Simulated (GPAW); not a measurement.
Planning a run of GPAW 26.7.0 on CdTe (F-43m). The input:

```python
import json
import numpy as np
from gpaw.mpi import world
from gpaw.response.g0w0 import G0W0

gw = G0W0('full.gpw',
    filename='gw',
    kpts=[0],
    bands=(7, 11),
    ecut=90,
    nbands=127,
    integrate_gamma='WS',
    ppa=True)
gw.calculate()
res = {mode: {k: v for k, v in r.items() if k != 'sigma_eskwn'}
       for mode, r in gw.all_results.items()}

if world.rank == 0:
    with open('result.json', 'w') as f:
        json.dump(res, f, default=lambda x: x.tolist())
```

The database entry behind the starting cell differs from later determinations by our own check (an axis about 1.1 % short against later determinations), so it need not match the best structure at ambient conditions.

```sh
mpirun -n 4 gpaw python run.py
```

The stored states that it reads are on a 4×4×4 mesh. The structure is cubic, space group F-43m (No. 216). The conventional cell has a = 6.410 Å, b = 6.410 Å, c = 6.410 Å, α = 90.00°, β = 90.00°, γ = 90.00°. Nearest to Cd lie 4 Te at 2.78 Å. Nearest to Te lie 4 Cd at 2.78 Å. Farther neighbours and most contacts between anions are not listed.

Question: How long will it take on 4 MPI ranks of Intel Xeon 6975P-C (Granite Rapids), shared host, and how much memory?

It took 17 s; on shared hardware allow 8.7 s to 35 s. Peak host memory was 1.3 GiB.

The screening grows as filled bands × empty bands × pairs of k points, times the square of the screening basis for the matrix.

[Paths, hosts, dates, memory and timing lines, banners, echoed tables and standing remarks are left out of the program output.]

[Logs are printed without paths, hosts, clocks, repeated set-up lines and the standing remarks that a program may print on its own settings, such as how far it seeks lower states.]

[Runs of the session that timed out or met a known fault of the program may be left out.]

[Hosts, paths, dates, database ids (printed as entryN), source tags and the programs' standing remarks are cut or masked in the printed files.]
